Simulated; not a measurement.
# The energy per atom of Ca3SiO (Imma)

Aim: the relaxed structure and energy per atom of Ca3SiO (Imma), a reference for formation energies.

Calculated with an electronic-structure code; plane-wave PAW DFT, PBEsol; relaxation of a reference phase for chemical potentials; PAW set soft_1.

## (1) Starting point

It takes space group Imma (No. 74, orthorhombic). The conventional cell has a = 6.650 Å, b = 9.410 Å, c = 6.670 Å, α = 90.00°, β = 90.00°, γ = 90.00°. Nearest to Ca lie 2 O at 2.36 Å and 4 Si at 3.12 to 3.55 Å and 8 Ca at 3.34 Å. Nearest to Ca lie 2 O at 2.36 Å and 4 Si at 3.21 to 3.45 Å and 8 Ca at 3.33 to 3.35 Å. Nearest to Si lie 12 Ca at 3.12 to 3.55 Å. Nearest to O lie 6 Ca at 2.36 Å. Farther neighbours and most contacts between anions are not listed.

## (2) Reference phase

Cell and atoms are relaxed together, until forces and stress fall under their thresholds.

pbesol/input.yaml reads:

```yaml
crystal:
  lattice:
    - [-3.3251772, 4.7048797, 3.3347698]
    - [3.3251772, -4.7048797, 3.3347698]
    - [3.3251772, 4.7048797, -3.3347698]
  atoms:
    - { symbol: Ca, position: [0.71607169, 0.46607169, 0.25] }
    - { symbol: Ca, position: [0.28392831, 0.53392831, 0.75] }
    - { symbol: Ca, position: [0.76731695, 0.0, 0.26731695] }
    - { symbol: Ca, position: [0.23268305, 0.5, 0.23268305] }
    - { symbol: Ca, position: [0.23268305, 0.0, 0.73268305] }
    - { symbol: Ca, position: [0.76731695, 0.5, 0.76731695] }
    - { symbol: Si, position: [0.75113949, 0.00113949, 0.75] }
    - { symbol: Si, position: [0.24886051, 0.99886051, 0.25] }
    - { symbol: O, position: [0.0, 0.5, 0.5] }
    - { symbol: O, position: [0.5, 0.5, 0.0] }
basis:
  ecutwfc: 420
  xc_grid: 2
hamiltonian:
  xc: pbesol
  pseudopotentials: { kind: paw, paw: { folder: soft_1 }, xc_functional: pbe }
kpoints:
  mp_grid: { grid: [8, 8, 8] }
scf:
  occupations: { method: fermi_dirac, width: 0.05 }
  max_iter: 150
output:
  forces: true
  stress: true
relax:
  f_tol: 0.01
  max_steps: 60
  cell: {}
checkpoint:
  write: "../pbesol.run"
  compress: false
  write_wavefunctions: false
  write_every: 100000
```

On the command line:

```
$ dft run input.yaml --threads 4 --pin off --max-ram 7536MiB --backend cpu --events-out ev --progress --plain --runs-dir out
```

Numbers of over 12 decimals in the logs are rounded to 6 here.

Log:

```text
[... repeated set-up lines and file paths are left out, and long positions are rounded to six places ...]
Engine: dft, aarch64-unknown-linux-gnu
Pseudopotentials: kind: paw
Pseudopotential: Ca, paw, valence charge 10, recommended cutoff 420 eV (normal), soft_1/Ca.paw
Pseudopotential: Si, paw, valence charge 4, recommended cutoff 420 eV (normal), soft_1/Si.paw
Pseudopotential: O, paw, valence charge 6, recommended cutoff 420 eV (normal), soft_1/O.paw
Functional definition: PBEsol
  exchange = pbesol_x
  correlation = pbesol_c
Crystal: 10 atoms, lattice volume = 208.684 Å³
Basis set: ecut = 420 eV, 4031 PW (Γ), exchange–correlation on 90×90×90 points (8 copies of the dense FFT grid, shifted against one another)
Bands: 50, of which v1, the nominal top of the filled ones, is band 40 counted from 1 (39 counted from 0)
Symmetry: 8 space group operations
Space group: Imma (ITA 74), of the structure as read, at distance tolerance 5.9e-5 Å
k-points: 95 of 512
Non-local potential: Ca, projectors of the file, l = 0: 3, l = 1: 2, l = 2: 2
Non-local potential: Si, projectors of the file, l = 0: 2, l = 1: 2, l = 2: 1
Non-local potential: O, projectors of the file, l = 0: 2, l = 1: 2, l = 2: 1
PAW form: soft (Blöchl's): semilocal exchange-correlation on the pseudo side does not see the compensation charge
PAW frozen core: Ca, regenerated for the run's functional, and the local potential with it (the file was generated under x = pbe(κ = 0.804, μ = 0.219515), c = pbe(β = 0.066725))
PAW frozen core: Si, regenerated for the run's functional, and the local potential with it (the file was generated under x = pbe(κ = 0.804, μ = 0.219515), c = pbe(β = 0.066725))
PAW frozen core: O, regenerated for the run's functional, and the local potential with it (the file was generated under x = pbe(κ = 0.804, μ = 0.219515), c = pbe(β = 0.066725))
PAW one-centre angular grid: Ca, 110 points (default); XC on 64 Gauss nodes
PAW one-centre angular grid: Si, 110 points (default); XC on 64 Gauss nodes
PAW one-centre angular grid: O, 110 points (default); XC on 64 Gauss nodes
Initial density: superposition of atomic densities (chi_scale 0.1, normalization cell, long waves kept (reshape's long-wave potential 0.01 eV rms))
Initial wavefunctions: pseudopotential atomic-orbital guess
Functional: x = pbesol(κ = 0.804, μ = 0.123457), c = pbesol(β = 0.046)
SCF iter   1: F=—  HF=-13143.264833 eV  |F-HF|=—  |Δ(HF+E_count)|=         —  Δρ=1.20e-1  dr2=3.33e1  ethr=3.10e-3  ⟨swp⟩=11.8  Hψ=25040  notcnv=0  defer=1
preconditioner: auto → Kerker (q_TF=auto, 2.325 Å⁻¹)  [metal: Δε(μ)=0.106 eV  Ē_g=4.501 eV  σ=0.050 eV  W_gap=0.42  n_scr=58 (ndim 8)  ℏωp=13.6 eV  f_vac=0.000  D(μ)=0.24/eV (n_scr^D=0)]
SCF iter   2: F=—  HF=-13137.884645 eV  |F-HF|=—  |Δ(HF+E_count)|=    5.38e0  Δρ=4.64e-2  dr2=3.30e0  ethr=3.10e-3  ⟨swp⟩=4.0  Hψ=12018  notcnv=0  defer=247
SCF iter   3: F=—  HF=-13137.419391 eV  |F-HF|=—  |Δ(HF+E_count)|=   4.65e-1  Δρ=1.53e-2  dr2=6.28e-1  ethr=3.10e-3  ⟨swp⟩=2.0  Hψ=7675  notcnv=0  defer=295
SCF iter   4: F=—  HF=-13137.383016 eV  |F-HF|=—  |Δ(HF+E_count)|=   3.64e-2  Δρ=4.82e-3  dr2=7.74e-2  ethr=7.85e-4  ⟨swp⟩=2.1  Hψ=6676  notcnv=0  defer=297
SCF iter   5: F=—  HF=-13137.367546 eV  |F-HF|=—  |Δ(HF+E_count)|=   1.55e-2  Δρ=7.78e-4  dr2=2.63e-3  ethr=9.68e-5  ⟨swp⟩=2.5  Hψ=7454  notcnv=0  defer=238
SCF iter   6: F=—  HF=-13137.367166 eV  |F-HF|=—  |Δ(HF+E_count)|=   3.79e-4  Δρ=2.04e-4  dr2=1.05e-4  ethr=3.29e-6  ⟨swp⟩=2.0  Hψ=6064  notcnv=0  defer=238
SCF iter   7: F=—  HF=-13137.367175 eV  |F-HF|=—  |Δ(HF+E_count)|=   8.74e-6  Δρ=4.07e-5  dr2=4.46e-6  ethr=1.31e-7  ⟨swp⟩=2.1  Hψ=7682  notcnv=0  defer=238
SCF iter   8: F=—  HF=-13137.366981 eV  |F-HF|=—  |Δ(HF+E_count)|=   1.94e-4  Δρ=1.03e-5  dr2=2.78e-7  ethr=5.57e-9  ⟨swp⟩=3.0  Hψ=8398  notcnv=0  defer=238
SCF iter   9: F=-13137.366981 eV  HF=-13137.366981 eV  |F-HF|=1.44e-8  |Δ(HF+E_count)|=   1.85e-8  Δρ=2.57e-6  dr2=1.95e-8  ethr=1.25e-10  ⟨swp⟩=4.0  Hψ=13877  notcnv=0
SCF 1 converged in 9 iterations: F = -13137.366981 eV  dr2 = 1.95e-8
  greatest PAW one-centre occupation: 0.995 electrons in one spin orbital (limit 2), on the Ca atom at site 1 (counted from 0), in its partial waves of l = 0
relax step   1: F+E_penalty+E_count = -13137.36698086 eV  Δ(F+E_penalty+E_count) = +0.000e0 eV  max|allowed force component| = 1.235e-2 eV/Å  Δτ_max = 0.0000 Å  P = -1.904 GPa  Ω = 208.684 Å³  (9 SCF iters, dr2 threshold 1.00e-7 eV, accepted)
[... the SCF cycles and remarks between the steps are left out from here to the last step ...]
relax step   2: F+E_penalty+E_count = -13137.40529399 eV  Δ(F+E_penalty+E_count) = -3.831e-2 eV  max|allowed force component| = 7.832e-3 eV/Å  Δτ_max = 0.0083 Å  P = +0.659 GPa  Ω = 200.376 Å³  energy of the carried Pulay correction = +3.614e-3 eV  (6 SCF iters, dr2 threshold 1.00e-6 eV, accepted)
relax step   3: F+E_penalty+E_count = -13137.40837579 eV  Δ(F+E_penalty+E_count) = -3.082e-3 eV  max|allowed force component| = 1.444e-2 eV/Å  Δτ_max = 0.0038 Å  P = -0.031 GPa  Ω = 202.444 Å³  energy of the carried Pulay correction = +2.701e-3 eV  (5 SCF iters, dr2 threshold 1.00e-6 eV, accepted)
relax step   4: F+E_penalty+E_count = -13137.40850479 eV  Δ(F+E_penalty+E_count) = -1.290e-4 eV  max|allowed force component| = 1.213e-3 eV/Å  Δτ_max = 0.0059 Å  P = -0.001 GPa  Ω = 202.342 Å³  energy of the carried Pulay correction = +2.746e-3 eV  (6 SCF iters, dr2 threshold 1.30e-8 eV, accepted)
Initial wavefunctions: pseudopotential atomic-orbital guess (no wavefunctions were taken with the density)
iter 1 solved again at ethr=6.76e-7 eV; its pass at ethr=3.10e-3 eV (dr2=5.41e-4 eV) is discarded
SCF iter   1: F=—  HF=-13137.406326 eV  |F-HF|=—  |Δ(HF+E_count)|=         —  Δρ=8.18e-5  dr2=1.90e-6  ethr=6.76e-7  ⟨swp⟩=3.0  Hψ=35629  notcnv=0
SCF iter   2: F=—  HF=-13137.406250 eV  |F-HF|=—  |Δ(HF+E_count)|=   7.60e-5  Δρ=3.92e-5  dr2=5.62e-7  ethr=2.37e-9  ⟨swp⟩=2.0  Hψ=7553  notcnv=0
SCF iter   3: F=—  HF=-13137.406251 eV  |F-HF|=—  |Δ(HF+E_count)|=   5.73e-7  Δρ=1.55e-5  dr2=6.14e-8  ethr=7.02e-10  ⟨swp⟩=2.0  Hψ=5340  notcnv=0
SCF iter   4: F=—  HF=-13137.406251 eV  |F-HF|=—  |Δ(HF+E_count)|=   1.00e-7  Δρ=5.31e-7  dr2=6.93e-10  ethr=7.68e-11  ⟨swp⟩=2.0  Hψ=7003  notcnv=0
SCF iter   5: F=—  HF=-13137.406251 eV  |F-HF|=—  |Δ(HF+E_count)|=  2.00e-11  Δρ=1.56e-7  dr2=1.44e-10  ethr=1.00e-12  ⟨swp⟩=4.1  Hψ=15871  notcnv=0
SCF iter   6: F=-13137.406251 eV  HF=-13137.406251 eV  |F-HF|=9.09e-12  |Δ(HF+E_count)|=  3.82e-11  Δρ=5.93e-8  dr2=1.02e-11  ethr=1.00e-12  ⟨swp⟩=4.0  Hψ=13322  notcnv=0
SCF 5 converged in 6 iterations: F = -13137.406251 eV  dr2 = 1.02e-11
relax step   5: F+E_penalty+E_count = -13137.40625091 eV  Δ(F+E_penalty+E_count) = +2.254e-3 eV  max|allowed force component| = 1.212e-3 eV/Å  Δτ_max = 0.0000 Å  P = -0.025 GPa  Ω = 202.342 Å³  stress off target by 3.41e-2 GPa  SCF on the basis re-selected at this cell (its energy is not comparable with the rows above)  (6 SCF iters)
basis re-selected at this cell: Δ(F+E_penalty+E_count) = +2.254e-3 eV, ΔP = -0.024 GPa vs the last step (what re-selecting the basis moved, of the pressure what is left beyond the Pulay correction that the steps carried, after the strain that the cell walked [...]
SCF converged after 6 iterations
Free energy (F): -13137.406251 eV
Harris-Foulkes:  -13137.406251 eV  (|F-HF|=9.09e-12)
Internal energy: -13137.405073 eV  (E = F + TS)
E sigma→0 (E₀):  -13137.405662 eV
Entropy (-TS):   -0.001178 eV (-0.118 meV/atom)
Fermi energy:    8.692155 eV
--- Per-component energies (eV) ---
  E_band       = -764.788627
  E_kinetic    = 1949.000852
  E_local      = -5461.079294  (includes V_loc(G=0)·N_el)
  E_nonlocal   = 696.938862
  E_hartree    = 1902.177858
  E_xc         = -1016.951187
  E_vxc        = -1230.799286  (∫ρ·V_xc dr)
  E_paw        = -6370.705173  (= ΣΔE_a)
  E_vpaw       = -523.206943  (= ΣTr[D̂ρ^β])
  E_aug_tail   = 0.001583  (compensation charges beyond the density's cutoff)
  E_ewald      = -4837.635038
  E_core_change = 0.846464  (= ΣΔE_core)
  E_smearing   = -0.001178  (= −TS)
  E_closure    = 0.000000  (closes the sum)
  Σ components = -13137.406251   (vs F -13137.406251, Δ=0.00e0)
--- Forces (eV/Å), atoms counted from 1 ---
  atom   1  Ca     0.00000000     0.00000000    -0.00121234
  atom   2  Ca     0.00000000    -0.00000000     0.00121234
  atom   3  Ca     0.00000000    -0.00055324     0.00000000
  atom   4  Ca    -0.00000000     0.00055324     0.00000000
  atom   5  Ca    -0.00000000     0.00055324    -0.00000000
  atom   6  Ca     0.00000000    -0.00055324    -0.00000000
  atom   7  Si     0.00000000     0.00000000    -0.00030287
  atom   8  Si     0.00000000    -0.00000000     0.00030287
  atom   9  O      0.00000000     0.00000000    -0.00000000
  atom  10  O      0.00000000     0.00000000     0.00000000
  max |Σ_I F_I| component: 6.94e-18 eV/Å
--- Stress (GPa, compression-positive) ---
       -0.032021      -0.000000      -0.000000
       -0.000000      -0.008725      -0.000000
       -0.000000      -0.000000      -0.034106
  P = ⅓ Tr σ = -0.0250 GPa (-0.250 kbar)
--- Relaxed structure (4 steps of the walk, 4 accepted, 1 SCFs on fresh bases) ---
  F+E_penalty+E_count = -13137.40625091 eV   max|allowed force component| = 1.212e-3 eV/Å   (the final SCF, on the basis selected at the relaxed cell)
  cell:  # Å, volume = 202.3424 Å³
    - [-3.291708, 4.653955, 3.302048]
    - [3.291708, -4.653955, 3.302048]
    - [3.291708, 4.653955, -3.302048]
  atoms:
    - { symbol: Ca, position: [0.715712, 0.465712, 0.250000] }
    - { symbol: Ca, position: [0.284288, 0.534288, 0.75] }
    - { symbol: Ca, position: [0.767408, 0.0, 0.267408] }
    - { symbol: Ca, position: [0.232592, 0.5, 0.232592] }
    - { symbol: Ca, position: [0.232592, -2.7755575615628914e-17, 0.732592] }
    - { symbol: Ca, position: [0.767408, 0.5, 0.767408] }
    - { symbol: Si, position: [0.750658, 0.000658, 0.75] }
    - { symbol: Si, position: [0.249342, 0.999342, 0.25] }
    - { symbol: O, position: [5.444736632353122e-19, 0.5, 0.5] }
    - { symbol: O, position: [0.5, 0.5, 5.543290636702951e-19] }
```

It took 47 s on 4 threads of Arm Neoverse V2, shared host; peak memory 1 GiB.

The steps of the relaxation:

| step | energy less that of the first step (eV) | largest force component (eV/Å) | pressure (GPa) | volume (Å³) |
| --- | --- | --- | --- | --- |
| 1 | 0.0000 | 0.0124 | -1.90 | 208.68 |
| 2 | -0.0383 | 0.0078 | 0.66 | 200.38 |
| 3 | -0.0414 | 0.0144 | -0.03 | 202.44 |
| 4 | -0.0415 | 0.0012 | 0.00 | 202.34 |
| 5* | -0.0393 | 0.0012 | -0.02 | 202.34 |

Relaxation steps marked * repeat the geometry before them on a plane-wave basis chosen anew for their cell, so energy and pressure can jump there.

The run keeps the 8 symmetry operations that it works with, so distortions that break them were not tested.

| conventional cell, symmetrised | before | after | change |
| --- | --- | --- | --- |
| a (Å) | 6.650 | 6.583 | -1.0 % |
| b (Å) | 9.410 | 9.308 | -1.1 % |
| c (Å) | 6.670 | 6.604 | -1.0 % |
| volume (Å³/atom) | 20.87 | 20.23 | -3.0 % |

The relaxed structure:

```
Ca Si O
1.0
    -3.29171    4.65396    3.30205
     3.29171   -4.65396    3.30205
     3.29171    4.65396   -3.30205
Ca Si O
6 2 2
Direct
  0.71571 0.46571 0.25000
  0.28429 0.53429 0.75000
  0.76741 0.00000 0.26741
  0.23259 0.50000 0.23259
  0.23259 0.00000 0.73259
  0.76741 0.50000 0.76741
  0.75066 0.00066 0.75000
  0.24934 0.99934 0.25000
  0.00000 0.50000 0.50000
  0.50000 0.50000 0.00000
```

Numbers from this step:

```yaml
energy_per_atom_on_the_program_s_zero: -1313.7406 eV
```

The relaxation ends with a largest force component of 0.0012 eV/Å and a pressure of -0.02 GPa.

## (3) Results

```
formation energy from Ca (fcc), Si (diamond) and O (O2 molecule) : -1.544 eV/atom
volume per atom, start and end                                   : 20.87 and 20.23 Å³
cell vectors at the end, lengths                                 : 6.588, 6.588, 6.588 Å
```

What this shows: The cell shrank by 3.0 % in volume. The energy per atom is on the program's own zero and has a meaning only in differences between runs alike.

[Logs are printed without paths, hosts, clocks, repeated set-up lines and the standing remarks that a program may print on its own settings, such as how far it seeks lower states.]

[Elemental Th, Pa, Ac and Ra were run at their measured lattice, without relaxation.]

[Hosts, paths, dates, database ids (printed as entryN), source tags and the programs' standing remarks are cut or masked in the printed files.]
